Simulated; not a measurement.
# Gd in R-3m, not its usual structure: which magnetic order is lowest

Wanted: the moments of Gd in R-3m, not its usual structure and the energy of each order that was tried.

Program: an electronic-structure code. Level of theory: PBEsol with U = 6 eV on Gd f; plane-wave spin-polarised DFT, collinear, default PAW files, self-consistent single point. Results are calculated unless marked as measured.

This is not the structure that Gd takes at ambient pressure and room temperature (hexagonal, No. 194); it is a model or a phase of other conditions.

### Step 1. The starting structure

It takes space group R-3m (No. 166, trigonal). The conventional cell has a = 3.650 Å, b = 3.650 Å, c = 26.707 Å, α = 90.00°, β = 90.00°, γ = 120.00°. Nearest to Gd lie 12 Gd at 3.62 to 3.65 Å. Nearest to Gd lie 12 Gd at 3.62 to 3.67 Å.

### Step 2. Start 1: ferro +++

A self-consistent run from these starting moments shows which magnetic state they lead to.

All moments start parallel, the simplest order.

input.yaml reads:

```yaml
crystal:
  lattice:
    - [1.8248561918, 1.0535812136, 8.90239077]
    - [-1.8248561918, 1.0535812136, 8.90239077]
    - [0.0, -2.1071624271, 8.90239077]
  atoms:
    - { symbol: Gd, position: [0.0, 0.0, 0.0], spin: 7.0 }
    - { symbol: Gd, position: [0.2229111, 0.2229111, 0.2229111], spin: 7.0 }
    - { symbol: Gd, position: [0.7770889, 0.7770889, 0.7770889], spin: 7.0 }
magnetization:
  spin_polarized: true
kpoints:
  mp_grid: { grid: [12, 12, 12] }
hamiltonian:
  xc: pbesol
  hubbard:
    sites: [{ species: Gd, l: f, u_eff: 6.0 }]
    projectors: ortho-atomic
scf:
  occupations: { method: fermi_dirac, width: 0.1 }
  lower_state_search: "off"
checkpoint:
  write: ground.run
  compress: false
  write_wavefunctions: false
  write_every: 100000
output:
  write_density: true
  write_potential: true
  elf: true
  volumetric_format: npy
```

On the command line:

```bash
dft run input.yaml --threads 4 --pin off --max-ram 8192MiB --backend cpu --events-out ev --progress --plain --runs-dir out
```

Numbers of over 12 decimals in the logs are rounded to 6 here.

Output:

```text
basis.fft_grid_basis auto: the FFT boxes are laid along the combinations [[1, -1, 0], [0, 1, 0], [0, -1, 1]] of the cell's own vectors, 3.650, 9.148 and 3.650 Å long. The dense box has 25×64×25 points. Along the cell's own vectors, as sized, it would have 64×64×64, 6.55 times as many. Of the 12 symmetry operations that the crystal satisfies within crystal.symmetry.tolerance (time reversal apart; of a slab, those that [...]
Engine: dft, aarch64-unknown-linux-gnu
Pseudopotentials: kind: paw
Pseudopotential: Gd, paw, valence charge 18, recommended cutoff 420 eV (normal), Gd.paw
Functional definition: PBEsol
  exchange = pbesol_x
  correlation = pbesol_c
Crystal: 3 atoms, lattice volume = 102.696 Å³
Basis set: ecut = 420 eV, 2003 PW (Γ), FFT grids on a1−a2, a2, −a2+a3
Bands: 45, of which v1, the nominal top of the filled ones, is band 27 counted from 1 (26 counted from 0)
Symmetry: 12 space group operations
Space group: R-3m (ITA 166), of the structure as read, at distance tolerance 4.7e-5 Å
Magnetic group: BNS 166.97 (UNI 1327), of the structure as read, at distance tolerance 4.7e-5 Å
k-points: 189 of 1728
Non-local potential: Gd, projectors of the file, l = 0: 3, l = 1: 2, l = 2: 2, l = 3: 3
PAW form: soft (Blöchl's): semilocal exchange-correlation on the pseudo side does not see the compensation charge
PAW frozen core: Gd, regenerated for the run's functional, and the local potential with it (the file was generated under x = pbe(κ = 0.804, μ = 0.219515), c = pbe(β = 0.066725))
PAW one-centre angular grid: Gd, 590 points (default); XC on 64 Gauss nodes
Initial density: superposition of atomic densities (chi_scale 0.1, normalization cell)
Starting moments: Σ|m| = 21 μB on 3 of 3 sites
Initial wavefunctions: pseudopotential atomic-orbital guess
Functional: x = pbesol(κ = 0.804, μ = 0.123457), c = pbesol(β = 0.046)
SCF iter   1: F=—  HF=-27676.301235 eV  |F-HF|=—  |Δ(HF+E_count)|=         —  Δρ=2.95e-1 (↑2.33e-1 ↓2.95e-1)  dr2=3.77e0  dr2_m=6.56e1  M=24.626 μB ∫|m|=24.626 μB  β_m=1.00  ethr=3.10e-3  ⟨swp⟩=5.7  Hψ=58837  notcnv=0
preconditioner: auto → Kerker (q_TF=auto, 2.451 Å⁻¹)  [metal: Δε(μ)=0.005 eV  Ē_g=13.375 eV  σ=0.100 eV  W_gap=0.01  n_scr=30 (ndim 8)  ℏωp=25.4 eV  f_vac=0.000  D(μ)=3.71/eV (n_scr^D=30)]
spin=Collinear: Kerker preconditioning applied to the charge; magnetization (m = ρ↑ − ρ↓) channel mixes plain (no charge-response kernel on spin).
SCF iter   2: F=—  HF=-27663.753101 eV  |F-HF|=—  |Δ(HF+E_count)|=    1.25e1  Δρ=4.00e-2 (↑9.50e-3 ↓4.00e-2)  dr2=1.59e0  dr2_m=4.11e-1  M=24.091 μB ∫|m|=24.091 μB  β_m=0.30  ethr=3.10e-3  ⟨swp⟩=2.6  Hψ=41728  notcnv=0  defer=402
SCF iter   3: F=—  HF=-27674.928904 eV  |F-HF|=—  |Δ(HF+E_count)|=    1.12e1  Δρ=2.00e-2 (↑1.95e-2 ↓2.00e-2)  dr2=8.90e-2  dr2_m=3.50e-1  M=23.999 μB ∫|m|=23.999 μB  β_m=0.30  ethr=2.94e-3  ⟨swp⟩=3.1  Hψ=39241  notcnv=0  defer=376
SCF iter   4: F=—  HF=-27679.379408 eV  |F-HF|=—  |Δ(HF+E_count)|=    4.45e0  Δρ=1.30e-2 (↑1.30e-2 ↓1.22e-2)  dr2=2.92e-2  dr2_m=1.45e-1  M=23.879 μB ∫|m|=23.879 μB  β_m=0.30  ethr=1.65e-4  ⟨swp⟩=3.3  Hψ=42322  notcnv=0  defer=359
SCF iter   5: F=—  HF=-27681.574239 eV  |F-HF|=—  |Δ(HF+E_count)|=    2.19e0  Δρ=1.17e-2 (↑1.17e-2 ↓7.09e-3)  dr2=1.03e-2  dr2_m=8.25e-2  M=23.786 μB ∫|m|=23.786 μB  β_m=0.30  ethr=5.41e-5  ⟨swp⟩=2.7  Hψ=38577  notcnv=0  defer=261
SCF iter   6: F=—  HF=-27682.529800 eV  |F-HF|=—  |Δ(HF+E_count)|=   9.56e-1  Δρ=8.88e-3 (↑8.88e-3 ↓5.27e-3)  dr2=1.01e-2  dr2_m=4.67e-2  M=23.719 μB ∫|m|=23.719 μB  β_m=0.30  ethr=1.90e-5  ⟨swp⟩=2.6  Hψ=36936  notcnv=0  defer=247
SCF iter   7: F=—  HF=-27683.018666 eV  |F-HF|=—  |Δ(HF+E_count)|=   4.89e-1  Δρ=5.36e-3 (↑5.36e-3 ↓3.80e-3)  dr2=2.16e-3  dr2_m=1.96e-2  M=23.655 μB ∫|m|=23.655 μB  β_m=0.30  ethr=1.88e-5  ⟨swp⟩=2.4  Hψ=33078  notcnv=0  defer=190
SCF iter   8: F=—  HF=-27683.263668 eV  |F-HF|=—  |Δ(HF+E_count)|=   2.45e-1  Δρ=3.37e-3 (↑3.37e-3 ↓2.68e-3)  dr2=5.18e-4  dr2_m=8.55e-3  M=23.605 μB ∫|m|=23.605 μB  β_m=0.30  ethr=4.01e-6  ⟨swp⟩=2.2  Hψ=32889  notcnv=0  defer=161
SCF iter   9: F=—  HF=-27683.387232 eV  |F-HF|=—  |Δ(HF+E_count)|=   1.24e-1  Δρ=2.26e-3 (↑1.78e-3 ↓2.26e-3)  dr2=3.10e-4  dr2_m=3.77e-3  M=23.563 μB ∫|m|=23.563 μB  β_m=0.30  ethr=9.59e-7  ⟨swp⟩=2.1  Hψ=32829  notcnv=0  defer=153
SCF iter  10: F=—  HF=-27683.449501 eV  |F-HF|=—  |Δ(HF+E_count)|=   6.23e-2  Δρ=1.64e-3 (↑1.64e-3 ↓1.54e-3)  dr2=6.90e-5  dr2_m=2.37e-3  M=23.531 μB ∫|m|=23.531 μB  β_m=0.30  ethr=5.74e-7  ⟨swp⟩=2.0  Hψ=27462  notcnv=0  defer=152
[...]
spin-set hold released at iteration 15 (site moments contracting): the magnetisation degrees of freedom join the quasi-Newton model from the next iteration; the mixer history was flushed
[...]
SCF iter  17: F=—  HF=-27683.512799 eV  |F-HF|=—  |Δ(HF+E_count)|=   1.40e-3  Δρ=1.57e-4 (↑1.57e-4 ↓1.42e-4)  dr2=4.15e-6  dr2_m=2.00e-5  M=23.373 μB ∫|m|=23.373 μB  β_m=0.67  ethr=4.03e-9  ⟨swp⟩=4.3  Hψ=40861  notcnv=0  defer=152
SCF iter  18: F=—  HF=-27683.512843 eV  |F-HF|=—  |Δ(HF+E_count)|=   4.33e-5  Δρ=1.06e-4 (↑1.06e-4 ↓1.06e-4)  dr2=8.18e-7  dr2_m=1.05e-5  M=23.366 μB ∫|m|=23.366 μB  β_m=0.84  ethr=4.03e-9  ⟨swp⟩=2.6  Hψ=29234  notcnv=0  defer=152
SCF iter  19: F=—  HF=-27683.512900 eV  |F-HF|=—  |Δ(HF+E_count)|=   5.70e-5  Δρ=4.29e-5 (↑4.22e-5 ↓4.29e-5)  dr2=2.95e-7  dr2_m=1.65e-6  M=23.352 μB ∫|m|=23.352 μB  β_m=0.92  ethr=1.52e-9  ⟨swp⟩=3.6  Hψ=31412  notcnv=0  defer=152
iter 20 met the thresholds in force, and the SCF goes on: an eigenvalue changes by 0.504 meV, over its tolerance of 0.500 meV (output.eigenvalues, Limitations)
SCF iter  20: F=-27683.512911 eV  HF=-27683.512910 eV  |F-HF|=2.26e-7  |Δ(HF+E_count)|=   1.07e-5  Δρ=9.82e-6 (↑8.38e-6 ↓9.82e-6)  dr2=3.17e-8  dr2_m=7.40e-8  M=23.344 μB ∫|m|=23.344 μB  β_m=0.96  ethr=1.85e-10  ⟨swp⟩=6.1  Hψ=81846  notcnv=0
iter 21 met the thresholds in force, and the SCF goes on: an eigenvalue changes by 0.70 meV, over its tolerance of 0.50 meV (output.eigenvalues, Limitations)
SCF iter  21: F=-27683.512911 eV  HF=-27683.512911 eV  |F-HF|=6.49e-9  |Δ(HF+E_count)|=   5.69e-7  Δρ=2.77e-6 (↑2.77e-6 ↓2.45e-6)  dr2=1.24e-8  dr2_m=4.78e-9  M=23.343 μB ∫|m|=23.343 μB  β_m=1.00  ethr=5.88e-11  ⟨swp⟩=1.8  Hψ=51308  notcnv=0
Mixer restart at iter 21: flushing history
SCF iter  22: F=-27683.512910 eV  HF=-27683.512911 eV  |F-HF|=6.73e-7  |Δ(HF+E_count)|=   7.44e-8  Δρ=4.54e-6 (↑4.54e-6 ↓3.82e-6)  dr2=6.72e-7  dr2_m=2.17e-9  M=23.343 μB ∫|m|=23.343 μB  β_m=1.00  ethr=2.29e-11  ⟨swp⟩=2.8  Hψ=29772  notcnv=0  κ⁻¹=1.0e0(r=1)
SCF iter  23: F=-27683.512911 eV  HF=-27683.512911 eV  |F-HF|=6.71e-8  |Δ(HF+E_count)|=   4.65e-8  Δρ=3.06e-6 (↑3.06e-6 ↓9.65e-7)  dr2=6.64e-8  dr2_m=1.96e-9  M=23.343 μB ∫|m|=23.343 μB  ethr=2.29e-11  ⟨swp⟩=1.2  Hψ=46319  notcnv=0
SCF 1 converged in 23 iterations: F = -27683.512911 eV  dr2 = 6.64e-8
  greatest PAW one-centre occupation: 0.999 electrons in one spin orbital (limit 2), on the Gd atom at site 0 (counted from 0), in its partial waves of l = 0
SCF converged after 23 iterations
an eigenvalue changed by more than its tolerance at an iteration that met the thresholds in force, so the SCF went on 2 times, its first undamped step at iteration 21: the last check found none over its tolerance
Magnetization: 23.3426 μB (38.6713 up, 15.3287 down)
Absolute magnetization: 23.3426 μB (∫|ρ↑−ρ↓|, with the PAW one-centre terms)
Spin contamination: 0.0168 ħ² per cell (⟨S²⟩ above its minimum at these occupations)
Per-site moments (μB) at R_I (Å): [(7.489443, 1.495113), (7.479710, 1.495113), (7.479710, 1.495113)]
Free energy (F): -27683.512911 eV
Harris-Foulkes:  -27683.512911 eV  (|F-HF|=6.71e-8)
Internal energy: -27683.374486 eV  (E = F + TS)
E sigma→0 (E₀):  -27683.443698 eV
Entropy (-TS):   -0.138425 eV (-46.142 meV/atom)
Fermi energy:    11.721471 eV
--- Per-component energies (eV) ---
  E_band       = -210.048251
  E_kinetic    = 1212.208800
  E_local      = -6459.515488  (includes V_loc(G=0)·N_el)
  E_nonlocal   = 864.710279
  E_hartree    = 2651.802273
  E_xc         = -694.804698
  E_vxc        = -756.903024  (∫ρ·V_xc dr)
  E_hubbard    = 0.109232  (on-site DFT+U / exact-exchange correction)
  E_vhub       = -62.763486  (the Hubbard potential's part of the band-sum identity)
  E_paw        = -19035.437917  (= ΣΔE_a)
  E_vpaw       = -311.392272  (= ΣTr[D̂ρ^β])
  E_aug_tail   = 0.000000  (compensation charges beyond the density's cutoff)
  E_ewald      = -6224.430479
  E_core_change = 1.983512  (= ΣΔE_core)
  E_smearing   = -0.138425  (= −TS)
  E_closure    = 0.000000  (closes the sum)
  Σ components = -27683.512911   (vs F -27683.512911, Δ=0.00e0)
--- Band table (eV; the first three rows and the last of 378) ---
  k-point 0 ↑: bands = [... 23 lower, 3.3552, 3.3552, 3.3599, 3.3963, 3.3980, 3.4000, 3.4000, 3.4098, ... 14 higher]
  k-point 1 ↑: bands = [... 23 lower, 3.3522, 3.3549, 3.3623, 3.3901, 3.3906, 3.3976, 3.4003, 3.4060, ... 14 higher]
  k-point 2 ↑: bands = [... 23 lower, 3.3510, 3.3542, 3.3681, 3.3734, 3.3752, 3.3920, 3.3962, 3.4001, ... 14 higher]
  k-point 188 ↓: bands = [... 23 lower, 14.1957, 14.4156, 14.4520, 14.5323, 14.5323, 14.5327, 14.5384, 14.5384, ... 14 higher]
Occupation matrices written to <dir>
```

Run time: 80 s. Hardware: 4 threads of Arm Neoverse V1, shared host; peak memory 1.5 GiB.

Reading the cycles: dr2 is the Hartree energy of the density residual (eV), the measure of convergence; HF is the Harris–Foulkes estimate of the energy, which meets the free energy F at convergence.

Site moment by atom:

```csv
atom,site moment (μB)
Gd1,7.49
Gd2,7.48
Gd3,7.48
```

The run ends ferromagnetic, with moments up to 7.49 μB.

Spin density in the ac plane of the conventional cell at fractional y = 0.000, with atoms of Gd within 0.2 Å of it.

Ten even steps from '_' (0.01 × 1e0 e/Å³) to '@' (9.52 × 1e0 e/Å³), each cell a mean:
```
==::____________________..--
____________________________
____________________________
____________________________
....______________________..
@@++..__________________--##
____________________________
____________________________
____________________________
____________________________
____________________________
____________________________
____________________________
____________________________
____________________________
____________________________
____________________________
____________________________
@@**..__________________--##
____________________________
____________________________
____________________________
____________________________
**==..__________________::++
```
Columns run along a (3.6 Å), rows up along c (26.7 Å), edges of the conventional cell, whose origin can differ from the input's. Atoms in or near the plane, at fractional coordinates: Gd at (0.00, 0.00), Gd at (0.00, 0.22), Gd at (0.00, 0.78).

Valence density in the ac plane of the conventional cell at fractional y = 0.000, with atoms of Gd within 0.2 Å of it. It is the smooth field of the valence electrons, not physical close to the nuclei.

Values in e/Å³, 24 rows by 14 columns, each cell a mean:
```
 5  4  2  1  0  0  0  0  0  0  0  1  3  5
 0  0  0  0  0  0  0  0  0  0  0  0  0  0
 0  0  0  0  0  0  0  0  0  0  0  0  0  0
 0  0  0  0  0  0  0  0  0  0  0  0  0  0
 3  2  1  0  0  0  0  0  0  0  0  1  2  3
 9  7  4  1  0  0  0  0  0  0  1  2  5  8
 0  0  0  0  0  0  0  0  0  0  0  0  0  0
 0  0  0  0  0  0  0  0  0  0  0  0  0  0
 0  0  0  0  0  0  0  0  0  0  0  0  0  0
 0  0  0  0  0  0  0  0  0  0  0  0  0  0
 0  0  0  0  0  0  0  0  0  0  0  0  0  0
 0  0  0  0  0  0  0  0  0  0  0  0  0  0
 0  0  0  0  0  0  0  0  0  0  0  0  0  0
 0  0  0  0  0  0  0  0  0  0  0  0  0  0
 0  0  0  0  0  0  0  0  0  0  0  0  0  0
 0  0  0  0  0  0  0  0  0  0  0  0  0  0
 0  0  0  0  0  0  0  0  0  0  0  0  0  0
 1  1  0  0  0  0  0  0  0  0  0  0  0  1
10  8  4  1  0  0  0  0  0  0  1  2  6  9
 2  1  1  0  0  0  0  0  0  0  0  0  1  1
 0  0  0  0  0  0  0  0  0  0  0  0  0  0
 0  0  0  0  0  0  0  0  0  0  0  0  0  0
 0  0  0  0  0  0  0  0  0  0  0  0  0  0
 7  6  3  1  0  0  0  0  0  0  1  2  4  6
```
Columns run along a (3.6 Å), rows up along c (26.7 Å), edges of the conventional cell, whose origin can differ from the input's. Atoms in or near the plane, at fractional coordinates: Gd at (0.00, 0.00), Gd at (0.00, 0.22), Gd at (0.00, 0.78).

ELF in the ac plane of the conventional cell at fractional y = 0.000, with atoms of Gd within 0.2 Å of it. It is the smooth field of the valence electrons, not physical close to the nuclei.

Ten even steps from '0' (0.13) to '9' (0.79), each cell a mean:
```
77641022102577
33211111111123
75200123200146
44211111101234
66521123201356
68972011004898
33211122211123
64210112100135
54210011100135
76531000012357
32000123210012
66421000001356
65321000001245
32100122200013
77531000012467
54200122100124
65310011100135
43211123211134
68972001004898
54321123211245
54310011101235
75300123210146
32211122111123
68852012103687
```
Columns run along a (3.6 Å), rows up along c (26.7 Å), edges of the conventional cell, whose origin can differ from the input's. Atoms in or near the plane, at fractional coordinates: Gd at (0.00, 0.00), Gd at (0.00, 0.22), Gd at (0.00, 0.78).

### Step 3. Run 2 (ferri +−−)

Now an order with opposed moments, at the same cutoff and smearing.

input.yaml, the sections that differ from step 2:

```yaml
crystal:
  lattice:
    - [1.8248561918, 1.0535812136, 8.90239077]
    - [-1.8248561918, 1.0535812136, 8.90239077]
    - [0.0, -2.1071624271, 8.90239077]
  atoms:
    - { symbol: Gd, position: [0.0, 0.0, 0.0], spin: 7.0 }
    - { symbol: Gd, position: [0.2229111, 0.2229111, 0.2229111], spin: -7.0 }
    - { symbol: Gd, position: [0.7770889, 0.7770889, 0.7770889], spin: -7.0 }
# magnetization, kpoints, hamiltonian, scf, checkpoint: as in step 2
# output: removed
```

Output:

```text
[...]
Crystal: 3 atoms, lattice volume = 102.696 Å³
Basis set: ecut = 420 eV, 2003 PW (Γ), FFT grids on a1−a3, a2−a3, a3
Bands: 45, of which v1, the nominal top of the filled ones, is band 27 counted from 1 (26 counted from 0)
Symmetry: 12 space group operations
[...]
k-points: 189 of 1728
[...]
Starting moments: Σ|m| = 21 μB on 3 of 3 sites
[...]
SCF iter   1: F=—  HF=-27676.433631 eV  |F-HF|=—  |Δ(HF+E_count)|=         —  Δρ=2.76e-1 (↑2.76e-1 ↓2.56e-1)  dr2=3.98e0  dr2_m=6.57e1  M=-8.106 μB ∫|m|=23.850 μB  β_m=1.00  ethr=3.10e-3  ⟨swp⟩=5.8  Hψ=60568  notcnv=0  defer=35
[...]
SCF iter  15: F=—  HF=-27683.504372 eV  |F-HF|=—  |Δ(HF+E_count)|=   2.02e-3  Δρ=3.72e-4 (↑3.72e-4 ↓3.67e-4)  dr2=1.37e-6  dr2_m=1.29e-4  M=-7.783 μB ∫|m|=23.032 μB  β_m=0.30  ethr=1.85e-10  ⟨swp⟩=4.9  Hψ=55373  notcnv=0
[...]
spin-set hold released at iteration 15 (site moments' squared step at or under half its running peak, from the soft ceiling on): the magnetisation degrees of freedom join the quasi-Newton model from the next iteration; the mixer history was flushed
SCF iter  16: F=—  HF=-27683.505424 eV  |F-HF|=—  |Δ(HF+E_count)|=   1.05e-3  Δρ=3.03e-4 (↑3.03e-4 ↓2.93e-4)  dr2=4.75e-6  dr2_m=8.34e-5  M=-7.780 μB ∫|m|=23.023 μB  β_m=0.65  ethr=5.96e-10  ⟨swp⟩=4.0  Hψ=40234  notcnv=0  defer=13
[...]
SCF iter  21: F=-27683.506699 eV  HF=-27683.506699 eV  |F-HF|=3.18e-9  |Δ(HF+E_count)|=   1.89e-7  Δρ=1.40e-6 (↑1.31e-6 ↓1.40e-6)  dr2=3.68e-9  dr2_m=1.18e-9  M=-7.768 μB ∫|m|=22.976 μB  ethr=1.82e-10  ⟨swp⟩=1.1  Hψ=45228  notcnv=0
SCF 1 converged in 21 iterations: F = -27683.506699 eV  dr2 = 3.68e-9
[...]
SCF converged after 21 iterations
[...]
Magnetization: -7.7677 μB (23.1161 up, 30.8839 down)
Absolute magnetization: 22.9763 μB (∫|ρ↑−ρ↓|, with the PAW one-centre terms)
[...]
Per-site moments (μB) at R_I (Å): [(7.400815, 1.495113), (-7.435701, 1.495113), (-7.435701, 1.495113)]
Free energy (F): -27683.506699 eV
[...]
Internal energy: -27683.369571 eV  (E = F + TS)
E sigma→0 (E₀):  -27683.438135 eV
Entropy (-TS):   -0.137129 eV (-45.710 meV/atom)
Fermi energy:    11.723742 eV
[...]
Occupation matrices written to <dir>
```

Elapsed: 61 s, on 4 threads; peak memory 1.6 GiB; 3.9 min of CPU time.

Site moment by atom:

| atom | site moment (μB) |
| --- | --- |
| Gd1 | 7.40 |
| Gd2 | -7.44 |
| Gd3 | -7.44 |

The run ends ferrimagnetic, with moments up to 7.44 μB, 2.07 meV an atom above the first run in free energy.

### Step 4. Run 3 (antiferro q=(1/2,1/2,1/2) +−−++−)

Wavevectors q are in fractions of the reciprocal vectors of the first cell as typed.

This order needs a doubled cell of 6 atoms.

input.yaml, the sections that differ from step 3:

```yaml
crystal:
  lattice:
    - [3.6497123836, 2.1071624272, 17.80478154]
    - [0.0, 2.1071624272, 17.80478154]
    - [1.8248561918, -1.0535812135, 17.80478154]
  atoms:
    - { symbol: Gd, position: [0.0, 0.0, 0.0], spin: 7.0 }
    - { symbol: Gd, position: [0.5, 0.0, 0.0], spin: -7.0 }
    - { symbol: Gd, position: [0.88854445, 0.2229111, 0.2229111], spin: -7.0 }
    - { symbol: Gd, position: [0.38854445, 0.2229111, 0.2229111], spin: 7.0 }
    - { symbol: Gd, position: [0.61145555, 0.7770889, 0.7770889], spin: 7.0 }
    - { symbol: Gd, position: [0.11145555, 0.7770889, 0.7770889], spin: -7.0 }
kpoints:
  mp_grid: { grid: [6, 12, 12] }
# magnetization, hamiltonian, scf, checkpoint: as in step 3
```

Output:

```text
[...]
Crystal: 6 atoms, lattice volume = 205.392 Å³
Basis set: ecut = 420 eV, 3965 PW (Γ), FFT grids on a1−a3, a2−a3, a3
Bands: 90, of which v1, the nominal top of the filled ones, is band 54 counted from 1 (53 counted from 0)
Symmetry: 12 space group operations
[...]
k-points: 98 of 864
[...]
Starting moments: Σ|m| = 42 μB on 6 of 6 sites
[...]
Per-site moments (μB) at R_I (Å): [(7.513814, 1.495113), (-7.513806, 1.495113), (-7.453077, 1.495113), (7.453071, 1.495113), (7.453071, 1.495113), (-7.453077, 1.495113)]
Free energy (F): -55366.990504 eV
[...]
Internal energy: -55366.684394 eV  (E = F + TS)
E sigma→0 (E₀):  -55366.837449 eV
Entropy (-TS):   -0.306110 eV (-51.018 meV/atom)
Fermi energy:    11.723110 eV
[...]
Occupation matrices written to <dir>
[key lines of the parts left out:]
SCF converged after 26 iterations
Magnetization: -0.0000 μB (54.0000 up, 54.0000 down)
```

It took 2.5 min on 4 threads; peak memory 3 GiB.

Site moment by atom:

```csv
atom,site moment (μB)
Gd1,7.51
Gd2,-7.51
Gd3,-7.45
Gd4,7.45
Gd5,7.45
Gd6,-7.45
```

The run ends antiferromagnetic, with moments up to 7.51 μB, 5.89 meV an atom above the first run in free energy.

(Part 1 of 2 ends here.)

[Logs and program files are shortened in this print: banners, set-up blocks, solver, clock and traceback lines can be left out without a mark of their own.]

[Logs are printed without paths, hosts, clocks, repeated set-up lines and the standing remarks that a program may print on its own settings, such as how far it seeks lower states.]

[Hosts, paths, dates, database ids (printed as entryN), source tags and the programs' standing remarks are cut or masked in the printed files.]

[Where a cell is said to come from a database of computed structures, the database is the Materials Project.]
